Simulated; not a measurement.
# The (110) face of fcc Pd (8-atom slab): surface electronic structure

Wanted: the bands by layer, the work function or ionisation potential, and valence spectra of the (110) face of fcc Pd (8-atom slab). Spin–orbit coupling is left out of the bands unless a step names it.

Calculated with an electronic-structure code; DFT, PBEsol, plane-wave PAW, scalar-relativistic; PAW set soft_1.

## Step 1: The starting structure

Symmetry: Fm-3m, No. 225, cubic system. Conventional cell: a = 3.893 Å, b = 3.893 Å, c = 3.893 Å, α = 90.00°, β = 90.00°, γ = 90.00°. Pd has 12 Pd at 2.75 Å nearest.

## Step 2: The crystal that the slab is cut from

The crystal itself, as given and without relaxation, is the reference for what the surface changes.

File input.yaml:

```yaml
crystal:
  lattice:
    - [0.0, 1.9465, 1.9465]
    - [1.9465, 0.0, 1.9465]
    - [1.9465, 1.9465, 0.0]
  atoms:
    - { symbol: Pd, position: [0.0, 0.0, 0.0] }
kpoints:
  mp_grid: { grid: [10, 10, 10] }
scf:
  occupations: { method: fermi_dirac, width: 0.05 }
  n_extra_bands: 4
hamiltonian:
  xc: pbesol
  pseudopotentials: { kind: paw, paw: { folder: soft_1 }, xc_functional: pbe }
output:
  forces: true
  stress: true
```

The run is started by

```bash
> dft run input.yaml --threads 8 --pin off --max-ram 22528MiB --backend cpu --events-out ev --progress --plain --runs-dir out
```

Numbers of over 12 decimals in the logs are rounded to 6 here.

The program printed:

```text
scf.n_extra_bands = 4 over 9 filled bands (N_el = 18.0): the run solves 13 bands
Engine: dft, aarch64-unknown-linux-gnu
Pseudopotentials: kind: paw
Pseudopotential: Pd, paw, valence charge 18, recommended cutoff 420 eV (normal), soft_1/Pd.paw
Functional definition: PBEsol
  exchange = pbesol_x
  correlation = pbesol_c
Crystal: 1 atoms, lattice volume = 14.750 Å³
Basis set: ecut = 420 eV, 283 PW (Γ), exchange–correlation on 40×40×40 points (8 copies of the dense FFT grid, shifted against one another)
Bands: 13, of which v1, the nominal top of the filled ones, is band 9 counted from 1 (8 counted from 0)
Symmetry: 48 space group operations
Space group: Fm-3m (ITA 225), of the structure as read, at distance tolerance 2.5e-5 Å
k-points: 47 of 1000
Non-local potential: Pd, projectors of the file, l = 0: 2, l = 1: 2, l = 2: 2, l = 3: 1
PAW form: soft (Blöchl's): semilocal exchange-correlation on the pseudo side does not see the compensation charge
PAW frozen core: Pd, regenerated for the run's functional, and the local potential with it (the file was generated under x = pbe(κ = 0.804, μ = 0.219515), c = pbe(β = 0.066725))
PAW one-centre angular grid: Pd, 590 points (default); XC on 64 Gauss nodes
Initial density: superposition of atomic densities (chi_scale 0.1, normalization cell)
Initial wavefunctions: pseudopotential atomic-orbital guess
Functional: x = pbesol(κ = 0.804, μ = 0.123457), c = pbesol(β = 0.046)
SCF iter   1: F=—  HF=-6907.834756 eV  |F-HF|=—  |Δ(HF+E_count)|=         —  Δρ=1.68e-1  dr2=4.17e0  ethr=3.10e-3  ⟨swp⟩=5.0  Hψ=3117  notcnv=0
preconditioner: auto → none  [metal: Δε(μ)=0.051 eV  Ē_g=13.520 eV  σ=0.050 eV  W_gap=0.24  n_scr=8 (ndim 8)  ℏωp=30.6 eV  f_vac=0.000  D(μ)=1.77/eV (n_scr^D=26)  sad-step TF]
SCF iter   2: F=—  HF=-6906.828993 eV  |F-HF|=—  |Δ(HF+E_count)|=    1.01e0  Δρ=5.67e-2  dr2=4.17e-1  ethr=3.10e-3  ⟨swp⟩=2.7  Hψ=1552  notcnv=0
SCF iter   3: F=—  HF=-6906.718208 eV  |F-HF|=—  |Δ(HF+E_count)|=   1.11e-1  Δρ=1.31e-2  dr2=1.39e-2  ethr=2.32e-3  ⟨swp⟩=2.1  Hψ=974  notcnv=0
SCF iter   4: F=—  HF=-6906.720830 eV  |F-HF|=—  |Δ(HF+E_count)|=   2.62e-3  Δρ=2.29e-3  dr2=6.10e-4  ethr=7.72e-5  ⟨swp⟩=2.9  Hψ=1297  notcnv=0
SCF iter   5: F=—  HF=-6906.720848 eV  |F-HF|=—  |Δ(HF+E_count)|=   1.87e-5  Δρ=7.18e-5  dr2=6.97e-7  ethr=3.39e-6  ⟨swp⟩=2.8  Hψ=990  notcnv=0
SCF iter   6: F=—  HF=-6906.720844 eV  |F-HF|=—  |Δ(HF+E_count)|=   4.11e-6  Δρ=9.19e-6  dr2=1.11e-8  ethr=5.56e-10  ⟨swp⟩=4.0  Hψ=1849  notcnv=0
SCF iter   7: F=-6906.720844 eV  HF=-6906.720844 eV  |F-HF|=2.91e-11  |Δ(HF+E_count)|=   2.65e-9  Δρ=5.26e-7  dr2=3.77e-11  ethr=6.18e-11  ⟨swp⟩=1.8  Hψ=1757  notcnv=0
SCF 1 converged in 7 iterations: F = -6906.720844 eV  dr2 = 3.77e-11
  greatest PAW one-centre occupation: 0.999 electrons in one spin orbital (limit 2), on the Pd atom at site 0 (counted from 0), in its partial waves of l = 0
SCF converged after 7 iterations
Free energy (F): -6906.720844 eV
Harris-Foulkes:  -6906.720844 eV  (|F-HF|=2.91e-11)
Internal energy: -6906.705956 eV  (E = F + TS)
E sigma→0 (E₀):  -6906.713400 eV
Entropy (-TS):   -0.014889 eV (-14.889 meV/atom)
Fermi energy:    19.495979 eV
--- Per-component energies (eV) ---
  E_band       = -142.382312
  E_kinetic    = 448.040445
  E_local      = -1833.184859  (includes V_loc(G=0)·N_el)
  E_nonlocal   = 372.497367
  E_hartree    = 735.642368
  E_xc         = -137.740754
  E_vxc        = -174.825025  (∫ρ·V_xc dr)
  E_paw        = -3744.946833  (= ΣΔE_a)
  E_vpaw       = -426.195542  (= ΣTr[D̂ρ^β])
  E_aug_tail   = 0.000231  (compensation charges beyond the density's cutoff)
  E_ewald      = -2747.316447
  E_core_change = 0.302525  (= ΣΔE_core)
  E_smearing   = -0.014889  (= −TS)
  E_closure    = 0.000000  (closes the sum)
  Σ components = -6906.720844   (vs F -6906.720844, Δ=0.00e0)
--- Forces (eV/Å), atoms counted from 1 ---
  atom   1  Pd     0.00000000    -0.00000000     0.00000000
  max |Σ_I F_I| component: 4.72e-32 eV/Å
--- Stress (GPa, compression-positive) ---
       -2.799781      -0.000000      -0.000000
        0.000000      -2.799781      -0.000000
       -0.000000      -0.000000      -2.799781
  P = ⅓ Tr σ = -2.7998 GPa (-27.998 kbar)
```

Wall time 0.81 s (8 threads of Arm Neoverse V2, shared host); peak memory 0.25 GiB; 1.4 s of CPU time.

This step gave:

```
free energy             : -6906.7208 eV
energy at zero smearing : -6906.7134 eV
smearing term TS        : 0.01489 eV
Fermi energy            : 19.50 eV
symmetry operations     : 48
pressure                : -2.800 GPa
```

At -2.8 GPa the cell is away from the equilibrium volume of this level: left free, it would shrink.

## Step 3: Relaxation

System of this step: Pd. The cell holds 8 atoms: 8 Pd. Its edges and angles: a = 3.893 Å, b = 2.753 Å, c = 22.635 Å, α = 90.0°, β = 90.0°, γ = 90.0°. It derives from Pd. How the cell was made: stoichiometric; both faces alike. Regions: L1, 1 atom (1 Pd); L2, 1 atom (1 Pd); L3, 1 atom (1 Pd); mid, 2 atoms (2 Pd); rest, 3 atoms (3 Pd). Vacuum lies along c.

Levels and vacuum steps follow bond lengths, so the atoms are relaxed first. 2 atoms are held to stand for the bulk.

File input.yaml:

```yaml
crystal:
  lattice:
    - [3.893, 0.0, 0.0]
    - [0.0, 2.7527666992, 0.0]
    - [0.0, 0.0, 22.6346834471]
  atoms:
    - { symbol: Pd, position: [1.0, 0.0, 0.71283009] }
    - { symbol: Pd, position: [0.5, 0.5, 0.652021493] }
    - { symbol: Pd, position: [1.0, 0.0, 0.591212896] }
    - { symbol: Pd, position: [0.5, 0.5, 0.530404299] }
    - { symbol: Pd, position: [1.0, 0.0, 0.469595701] }
    - { symbol: Pd, position: [0.5, 0.5, 0.408787104] }
    - { symbol: Pd, position: [1.0, 0.0, 0.347978507] }
    - { symbol: Pd, position: [0.5, 0.5, 0.28716991] }
kpoints:
  mp_grid: { grid: [8, 12, 1] }
scf:
  occupations: { method: fermi_dirac, width: 0.05 }
  n_extra_bands: 8
hamiltonian:
  xc: pbesol
  pseudopotentials: { kind: paw, paw: { folder: soft_1 }, xc_functional: pbe }
output:
  forces: true
  write_potential: true
  volumetric_format: []
relax:
  f_tol: 0.03
  max_steps: 45
  constraints: [{ sites: [3, 4] }]
```

The program printed:

```text
[...]
Crystal: 8 atoms, lattice volume = 242.565 Å³
Basis set: ecut = 420 eV, 4751 PW (Γ), exchange–correlation on 54×40×320 points (8 copies of the dense FFT grid, shifted against one another)
Bands: 80, of which v1, the nominal top of the filled ones, is band 72 counted from 1 (71 counted from 0)
Symmetry: 8 space group operations
[...]
k-points: 35 of 96
[...]
SCF iter   1: F=—  HF=-55260.142935 eV  |F-HF|=—  |Δ(HF+E_count)|=         —  Δρ=1.22e-1  dr2=5.15e1  ethr=3.10e-3  ⟨swp⟩=6.1  Hψ=10188  notcnv=0  defer=3
[...]
SCF iter  10: F=-55250.907697 eV  HF=-55250.907710 eV  |F-HF|=1.36e-5  |Δ(HF+E_count)|=   8.42e-7  Δρ=6.09e-5  dr2=1.99e-5  ethr=1.56e-8  ⟨swp⟩=12.8  Hψ=28862  notcnv=0
SCF 1 converged in 10 iterations: F = -55250.907697 eV  dr2 = 1.99e-5
[...]
relax step   1: F+E_penalty+E_count = -55250.90769655 eV  Δ(F+E_penalty+E_count) = +0.000e0 eV  max|allowed force component| = 6.931e-1 eV/Å  Δτ_max = 0.0000 Å  (10 SCF iters, dr2 threshold 2.25e-5 eV, accepted)
[...]
SCF iter   1: F=—  HF=-55251.200803 eV  |F-HF|=—  |Δ(HF+E_count)|=         —  Δρ=2.50e-2  dr2=4.77e0  ethr=3.10e-3  ⟨swp⟩=4.8  Hψ=6947  notcnv=0  defer=34
[...]
SCF iter   9: F=-55250.984052 eV  HF=-55250.984057 eV  |F-HF|=4.67e-6  |Δ(HF+E_count)|=   3.97e-6  Δρ=3.79e-5  dr2=6.34e-6  ethr=2.09e-8  ⟨swp⟩=12.7  Hψ=28081  notcnv=0
SCF 2 converged in 9 iterations: F = -55250.984052 eV  dr2 = 6.34e-6
  Residual-converged pass: ⟨swp⟩=1.0  Hψ=2940  notcnv=0  max |occ|·‖R‖ = 7.0e-9 eV (tolerance 1.0e-8 eV)  dr2=6.34e-6  dr2_onsite=2.23e-7  max |Δocc| = 3.4e-11
relax step   2: F+E_penalty+E_count = -55250.98405195 eV  Δ(F+E_penalty+E_count) = -7.636e-2 eV  max|allowed force component| = 3.913e-1 eV/Å  Δτ_max = 0.1959 Å  (9 SCF iters, dr2 threshold 3.00e-5 eV, accepted)
SCF iter   1: F=—  HF=-55251.019224 eV  |F-HF|=—  |Δ(HF+E_count)|=         —  Δρ=5.57e-3  dr2=1.48e-1  ethr=2.91e-3  ⟨swp⟩=3.5  Hψ=5300  notcnv=0  defer=42
[...]
SCF iter   9: F=-55251.006175 eV  HF=-55251.006176 eV  |F-HF|=3.37e-7  |Δ(HF+E_count)|=   1.07e-6  Δρ=1.06e-5  dr2=4.92e-7  ethr=6.65e-9  ⟨swp⟩=11.4  Hψ=23028  notcnv=0
SCF 3 converged in 9 iterations: F = -55251.006175 eV  dr2 = 4.92e-7
[...]
relax step   3: F+E_penalty+E_count = -55251.00617545 eV  Δ(F+E_penalty+E_count) = -2.212e-2 eV  max|allowed force component| = 2.848e-2 eV/Å  Δτ_max = 0.0558 Å  (9 SCF iters, dr2 threshold 9.57e-6 eV, accepted)
iter 1 solved again at ethr=3.42e-10 eV; its pass at ethr=3.10e-3 eV (dr2=4.93e-7 eV) is discarded
[...]
SCF iter   4: F=-55251.006176 eV  HF=-55251.006176 eV  |F-HF|=2.23e-8  |Δ(HF+E_count)|=   1.69e-8  Δρ=1.86e-6  dr2=2.57e-8  ethr=6.94e-11  ⟨swp⟩=10.0  Hψ=20276  notcnv=0
SCF 4 converged in 4 iterations: F = -55251.006176 eV  dr2 = 2.57e-8
relax step   4: F+E_penalty+E_count = -55251.00617583 eV  Δ(F+E_penalty+E_count) = -3.759e-7 eV  max|allowed force component| = 2.868e-2 eV/Å  Δτ_max = 0.0000 Å  (4 SCF iters, accepted)
NSCF: frozen V_eff on 35 k-points
the band table was solved once a step of the walk had ended and its energy, with any forces and stress, was formed, with the checks that follow a solve (12056 applications of the Hamiltonian). They found nothing against the state; the energy, forces and stress were not computed again (output.eigenvalues in the input reference)
WARN: The output density's exchange-correlation potential varies sharply where the density is thin. Do not read a vacuum level from v_tot or v_xc, or from such a field of the output density. On a cell that repeats whose density bears no net charge and no dipole along the vacuum's axis use v_es (v_loc + v_h of the components); under efield.dipole_correction with no amplitude use v_es + v_field, which holds any externa [...]
SCF converged after 4 iterations
Free energy (F): -55251.006176 eV
[...]
Internal energy: -55250.846601 eV  (E = F + TS)
E sigma→0 (E₀):  -55250.926389 eV
Entropy (-TS):   -0.159574 eV (-19.947 meV/atom)
Fermi energy:    6.986008 eV
[...]
--- Forces (eV/Å), atoms counted from 1 ---
  atom   1  Pd     0.00000000     0.00000000     0.02867622
  atom   2  Pd     0.00000000    -0.00000000    -0.01008863
  atom   3  Pd     0.00000000    -0.00000000    -0.02326359
  atom   4  Pd     0.00000000    -0.00000000    -0.11500480
  atom   5  Pd    -0.00000000     0.00000000     0.11500480
  atom   6  Pd     0.00000000     0.00000000     0.02326359
  atom   7  Pd     0.00000000     0.00000000     0.01008863
  atom   8  Pd     0.00000000    -0.00000000    -0.02867622
  max |Σ_I F_I| component: 6.94e-18 eV/Å
--- Band table (eV; the first three rows and the last of 35) ---
  k-point 0: bands = [... 68 lower, 6.3303, 6.5377, 6.7914, 6.8492, 6.8537, 7.1652, 7.2485, 7.2856, ... 4 higher]
  k-point 1: bands = [... 68 lower, 6.4017, 6.4668, 6.6643, 6.7619, 6.9203, 7.0258, 7.2604, 7.3333, ... 4 higher]
  k-point 2: bands = [... 68 lower, 6.3436, 6.3736, 6.6040, 6.6606, 6.7676, 7.1788, 7.2645, 7.5438, ... 4 higher]
  k-point 34: bands = [... 68 lower, 7.0046, 7.0046, 7.1749, 7.1749, 8.6805, 8.6805, 10.4453, 10.4453, ... 4 higher]
--- Relaxed structure (4 steps of the walk, 4 accepted, 0 SCFs on fresh bases) ---
  F+E_penalty+E_count = -55251.00617583 eV   max|allowed force component| = 2.868e-2 eV/Å
  atoms:
    - { symbol: Pd, position: [1.0, -2.8244755693260577e-18, 0.706642] }
    - { symbol: Pd, position: [0.5, 0.500000, 0.652440] }
    - { symbol: Pd, position: [1.0, -5.847867549365305e-19, 0.589932] }
    - { symbol: Pd, position: [0.5, 0.500000, 0.530404299] }
    - { symbol: Pd, position: [1.0, 0.0, 0.469595701] }
    - { symbol: Pd, position: [0.5, 0.500000, 0.410068] }
    - { symbol: Pd, position: [1.0, -1.9116035517976675e-19, 0.347560] }
    - { symbol: Pd, position: [0.5, 0.500000, 0.293358] }
```

The job ended after 17 s (8 threads; peak memory 1.3 GiB).

Relaxation path:

| step | energy less that of the first step (eV) | largest force component (eV/Å) |
| --- | --- | --- |
| 1 | 0.0000 | 0.6931 |
| 2 | -0.0764 | 0.3913 |
| 3 | -0.0985 | 0.0285 |
| 4 | -0.0985 | 0.0287 |

Forces are held to the 8 operations that the run works with; a distortion that breaks them can't arise in this run.

The atoms that moved most (Å):

| atom | dx | dy | dz | length |
| --- | --- | --- | --- | --- |
| Pd1 | 0.000 | 0.000 | -0.140 | 0.140 |
| Pd8 | 0.000 | 0.000 | 0.140 | 0.140 |
| Pd6 | 0.000 | 0.000 | 0.029 | 0.029 |
| Pd3 | 0.000 | 0.000 | -0.029 | 0.029 |
| Pd2 | 0.000 | 0.000 | 0.009 | 0.009 |
| Pd7 | 0.000 | 0.000 | -0.009 | 0.009 |

Numbers from this step:

* free energy: -55251.0062 eV
* energy at zero smearing: -55250.9264 eV
* smearing term TS: 0.1596 eV
* Fermi energy: 6.986 eV
* symmetry operations: 8
* work function, upper face: 4.855 eV
* work function, lower face: 4.855 eV

The relaxation ends 12 meV an atom lower, with a largest force component of 0.029 eV/Å on the free atoms.

## Step 4: Layer-resolved bands, DOS and potential

The main run: bands along the zone's path, each state's share in the top and middle regions, the DOS and the planar potential.

File input.yaml:

```yaml
crystal:
  lattice:
    - [3.893, 0.0, 0.0]
    - [0.0, 2.7527666992, 0.0]
    - [0.0, 0.0, 22.6346834471]
  atoms:
    - { symbol: Pd, position: [1.0, 0.0, 0.7066420577] }
    - { symbol: Pd, position: [0.5, 0.5, 0.6524402987] }
    - { symbol: Pd, position: [1.0, 0.0, 0.5899317097] }
    - { symbol: Pd, position: [0.5, 0.5, 0.530404299] }
    - { symbol: Pd, position: [1.0, 0.0, 0.469595701] }
    - { symbol: Pd, position: [0.5, 0.5, 0.4100682903] }
    - { symbol: Pd, position: [1.0, 0.0, 0.3475597013] }
    - { symbol: Pd, position: [0.5, 0.5, 0.2933579423] }
kpoints:
  mp_grid: { grid: [10, 14, 1] }
scf:
  occupations: { method: fermi_dirac, width: 0.05 }
  n_extra_bands: 9
hamiltonian:
  xc: pbesol
  pseudopotentials: { kind: paw, paw: { folder: soft_1 }, xc_functional: pbe }
output:
  forces: true
  write_potential: true
  volumetric_format: []
  dos:
    projected: true
    de: 0.05
    e_range: [-30, 12]
    method: { smearing: { sigma: 0.15, scheme: gaussian } }
  eigenstates:
    kpoints:
      - [0.5, 0.0, 0.0]
      - [0.45, 0.0, 0.0]
      - [0.4, 0.0, 0.0]
      - [0.35, 0.0, 0.0]
      - [0.3, 0.0, 0.0]
      - [0.25, 0.0, 0.0]
      # [... 40 more points ...]
      - [0.5, 0.07142857, 0.0]
      - [0.5, 0.03571429, 0.0]
    e_range: [-8.0, 4.0]
    unfold:
      supercell_matrix: [[1, 0, 0], [0, 1, 0], [0, 0, 1]]
      layers:
        axis: 3
        edges: [0.116638, 0.378814, 0.414543, 0.585457, 0.621185, 0.883361]
```

The program printed:

```text
[...]
Crystal: 8 atoms, lattice volume = 242.565 Å³
Basis set: ecut = 420 eV, 4751 PW (Γ), exchange–correlation on 54×40×320 points (8 copies of the dense FFT grid, shifted against one another)
Bands: 81, of which v1, the nominal top of the filled ones, is band 72 counted from 1 (71 counted from 0)
Symmetry: 8 space group operations
[...]
k-points: 48 of 140
[...]
SCF iter   1: F=—  HF=-55260.089430 eV  |F-HF|=—  |Δ(HF+E_count)|=         —  Δρ=1.21e-1  dr2=4.63e1  ethr=3.10e-3  ⟨swp⟩=6.3  Hψ=14263  notcnv=0
[...]
SCF iter  15: F=-55250.997088 eV  HF=-55250.997088 eV  |F-HF|=1.91e-9  |Δ(HF+E_count)|=   6.59e-9  Δρ=1.15e-6  dr2=6.06e-9  ethr=6.94e-11  ⟨swp⟩=9.8  Hψ=26096  notcnv=0
SCF 1 converged in 15 iterations: F = -55250.997088 eV  dr2 = 6.06e-9
[...]
SCF converged after 15 iterations
Free energy (F): -55250.997088 eV
[...]
Internal energy: -55250.838152 eV  (E = F + TS)
E sigma→0 (E₀):  -55250.917620 eV
Entropy (-TS):   -0.158936 eV (-19.867 meV/atom)
Fermi energy:    6.989421 eV
[...]
--- Forces (eV/Å), atoms counted from 1 ---
  atom   1  Pd     0.00000000     0.00000000     0.02479602
  atom   2  Pd     0.00000000     0.00000000     0.01085228
  atom   3  Pd     0.00000000    -0.00000000    -0.04606109
  atom   4  Pd     0.00000000    -0.00000000    -0.11322911
  atom   5  Pd     0.00000000     0.00000000     0.11322911
  atom   6  Pd     0.00000000     0.00000000     0.04606109
  atom   7  Pd     0.00000000    -0.00000000    -0.01085228
  atom   8  Pd     0.00000000    -0.00000000    -0.02479602
  max |Σ_I F_I| component: 6.94e-18 eV/Å
--- Band table (eV; the first three rows and the last of 48) ---
  k-point 0: bands = [... 68 lower, 6.3321, 6.5352, 6.7906, 6.8523, 6.8539, 7.1603, 7.2507, 7.2838, ... 5 higher]
  k-point 1: bands = [... 68 lower, 6.3920, 6.4808, 6.6950, 6.7835, 6.9023, 7.0723, 7.2454, 7.3140, ... 5 higher]
  k-point 2: bands = [... 68 lower, 6.3868, 6.3896, 6.6693, 6.6740, 6.6910, 7.1288, 7.2801, 7.4758, ... 5 higher]
  k-point 47: bands = [... 68 lower, 6.9966, 6.9966, 7.1736, 7.1736, 8.6778, 8.6778, 10.4407, 10.4407, ... 5 higher]
```

Wall time 17 s (8 threads); peak memory 1.5 GiB; 2.2 min of CPU time.

This step gave:

```
free energy                                    : -55250.9971 eV
energy at zero smearing                        : -55250.9176 eV
smearing term TS                               : 0.1589 eV
Fermi energy                                   : 6.989 eV
zero of energy                                 : Fermi level
share of occupied states in no projected shell : 0.064 of the occupied states in the window
DOS at the Fermi level                         : 19.04 states/eV/cell
work function, upper face                      : 4.854 eV
work function, lower face                      : 4.854 eV
```

A(k,E), total over k along the path and E. Zero: Fermi level.

Values in eV⁻¹, 12 rows by 16 columns, each cell a mean:
```
 0.4  1.1  0.7  0.3  0.3  0.9  0.5  1.9  4.0  2.6  0.8  0.6  1.7  1.7  1.6  0.3
 1.7  1.9  1.3  1.1  1.1  0.6  0.9  1.8  0.8  1.0  1.9  2.0  1.6  2.0  2.1  1.8
 3.0  1.9  1.4  1.6  1.7  2.0  2.1  2.5  1.5  1.3  1.3  1.3  1.6  2.3  2.6  3.2
10.4  7.3  6.7  6.4  6.2  6.3  9.4  9.8  9.7  8.0  7.8  8.3  5.7  3.8  5.3  9.8
 6.2  8.4  8.3  8.2  8.7  9.2  8.8  7.6  7.6  7.1  5.8  5.1  7.4  6.3  7.3  6.2
 7.9  8.2  8.1  8.1  7.6  7.7  5.2  3.4  3.5  6.3  6.0  5.4  6.1  9.5  9.0  7.9
10.0  9.5  9.7  9.0  7.9  6.0  4.9  4.8  5.0  5.5  8.3  9.3  9.6 10.5  9.7 10.3
 4.0  3.7  4.0  5.4  6.9  7.1  6.3  6.4  5.9  5.0  6.1  7.7  8.6  8.4  6.8  4.4
 5.0  5.4  5.3  4.6  5.0  6.5  7.7  6.5  6.8  8.1  6.1  4.5  4.1  4.4  5.7  5.2
 3.4  3.1  2.6  2.4  2.0  2.0  2.1  3.1  3.1  1.7  1.6  1.8  1.1  0.6  1.1  2.8
 0.3  0.9  1.4  1.3  1.3  0.7  0.3  0.3  0.3  0.3  0.2  0.2  0.2  0.2  0.2  0.3
 0.1  0.2  0.5  0.9  0.4  0.2  0.1  0.1  0.1  0.1  0.1  0.1  0.1  0.1  0.1  0.1
```
Columns: k along the path (Å⁻¹) from 0 to 3.90; rows upwards: E (eV) from -7.7 to 2.97.

A(k,E), top over k along the path and E. Zero: Fermi level.

Ten even steps from '0' (0.02 eV⁻¹) to '9' (3.89 eV⁻¹), each cell a mean:
```
000000000000001322100011010100
001000000000001111100001111100
011110011000001000011100111110
110100000000010000000011011112
111000000111110000000000111111
433333332222433323333310012233
986544444446777765456664223479
345444445676665566543246544553
345566666545545555543335544533
554654445454432233334444676555
556666655543211113443334466555
666666654443222233355566766666
543334455533444432345666776555
122222234566433344444445445421
332222223333334432333333332343
223332222233444444432221112322
322222221112222222211111000123
011100000100000000000000000000
000011110000000000000000000000
000000000000000000000000000000
000000000000000000000000000000
000000000000000000000000000000
```
Columns: k along the path (Å⁻¹) from 0 to 3.90; rows upwards: E (eV) from -7.7 to 2.97.

(Continued in part 2 of 3.)

[Logs are printed without paths, hosts, clocks, repeated set-up lines and the standing remarks that a program may print on its own settings, such as how far it seeks lower states.]

[Hosts, paths, dates, database ids (printed as entryN), source tags and the programs' standing remarks are cut or masked in the printed files.]

[Maps of the electrostatic potential energy from the program leave out the sawtooth potential of an applied field or a dipole correction, so their vacuum need not be flat; work functions include it.]
